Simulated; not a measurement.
## Si (Fd-3m, 2 atoms in the cell): vibrational entropy S against temperature, fitted and tested on a withheld row

The database entry behind the starting cell differs from later determinations by our own check (about 0.1 % short), so it need not match the best structure at ambient conditions.

System: Si (Fd-3m, 2 atoms in the cell), 2 Si in the cell. Cell as run: a = 3.820, b = 3.820, c = 3.820 Å, angles 60.0, 60.0, 60.0°, 2 atoms. From the study “Si (Fd-3m, 2 atoms in the cell): from the cell to its phonons”.

Method: DFT LDA, scalar-relativistic, plane waves, PAW. Settings shared by all rows: cutoff 420 eV, 12×12×12 k-mesh, 4×4×4 q-mesh, fixed occupations. These are harmonic frequencies at zero temperature: anharmonic shifts, linewidths and thermal expansion are left out.

Harmonic thermodynamic functions per atom, from the density of states. Interpolated from a 4×4×4 q mesh.

Results; the value marked ? is withheld:

| temperature (K) | vibrational entropy S (J/mol-atom/K) |
| --- | --- |
| 0 | 0.00 |
| 50 | 0.93 |
| 100 | 4.32 |
| 200 | 12.37 |
| 300 | 19.65 |
| 400 | 25.67 |
| 500 | 30.67 |
| 600 | 34.90 |
| 700 | ? |
| 800 | 41.75 |
| 900 | 44.59 |
| 1000 | 47.16 |

What vibrational entropy S should the row at temperature = 700 K hold? Fit a suitable law to the other rows.

**Law.** At high temperature the harmonic entropy is S = 3R [ln(T/θ₀) + 1] + b/T², with kθ₀ the geometric mean of ħω, so S − 3R ln T is a straight line in 1/T² (3R = 24.943 J/(mol K), T in K). Only rows from 300 K up are used. In symbols, S − 3R ln T = c0 + c1 (10⁴/T²), with vibrational entropy S in J/mol-atom/K.

**Fit.** Least squares on 7 rows: the means are 0.0399084 for 10⁴/T² and -124.374 for S − 3R ln T; the sums about the means are Sxx = 0.00797109 and Sxy = 0.199203. So c1 = Sxy/Sxx = 24.9907 and c0 = -124.374 − c1 × 0.0399084 = -125.371.

| temperature (K) | 10⁴/T² | S − 3R ln T | computed | fit | computed − fit |
| --- | --- | --- | --- | --- | --- |
| 300 | 0.11111 | -122.6217 | 19.65 | 19.677 | -0.027 |
| 400 | 0.0625 | -123.7775 | 25.67 | 25.638 | 0.032 |
| 500 | 0.04 | -124.3435 | 30.67 | 30.642 | 0.028 |
| 600 | 0.027778 | -124.6612 | 34.90 | 34.884 | 0.016 |
| 800 | 0.015625 | -124.9869 | 41.75 | 41.756 | -0.006 |
| 900 | 0.012346 | -125.0849 | 44.59 | 44.612 | -0.022 |
| 1000 | 0.01 | -125.1429 | 47.16 | 47.182 | -0.022 |

The intercept is 3R (1 − ln θ₀), so θ₀ = exp(1 − c0/3R) = 414 K, or 288 cm⁻¹.

**Prediction.** At temperature = 700 K, 10⁴/T² = 0.020408, the fit gives S − 3R ln T = -124.8610, so the law predicts 38.545 J/mol-atom/K. The computed value is 38.54 J/mol-atom/K, within one unit of its last digit of the prediction. The row lies between fitted rows, so this is an interpolation.

Cost of the run (DFPT phonons, LDA, Si, 2 atoms, k-mesh 12×12×12, cutoff 420 eV, q-mesh 4×4×4): 70 s of wall time on 4 threads of AMD EPYC 7R43 (Zen 3), shared host.

[Hosts, paths, dates, database ids (printed as entryN), source tags and the programs' standing remarks are cut or masked in the printed files.]
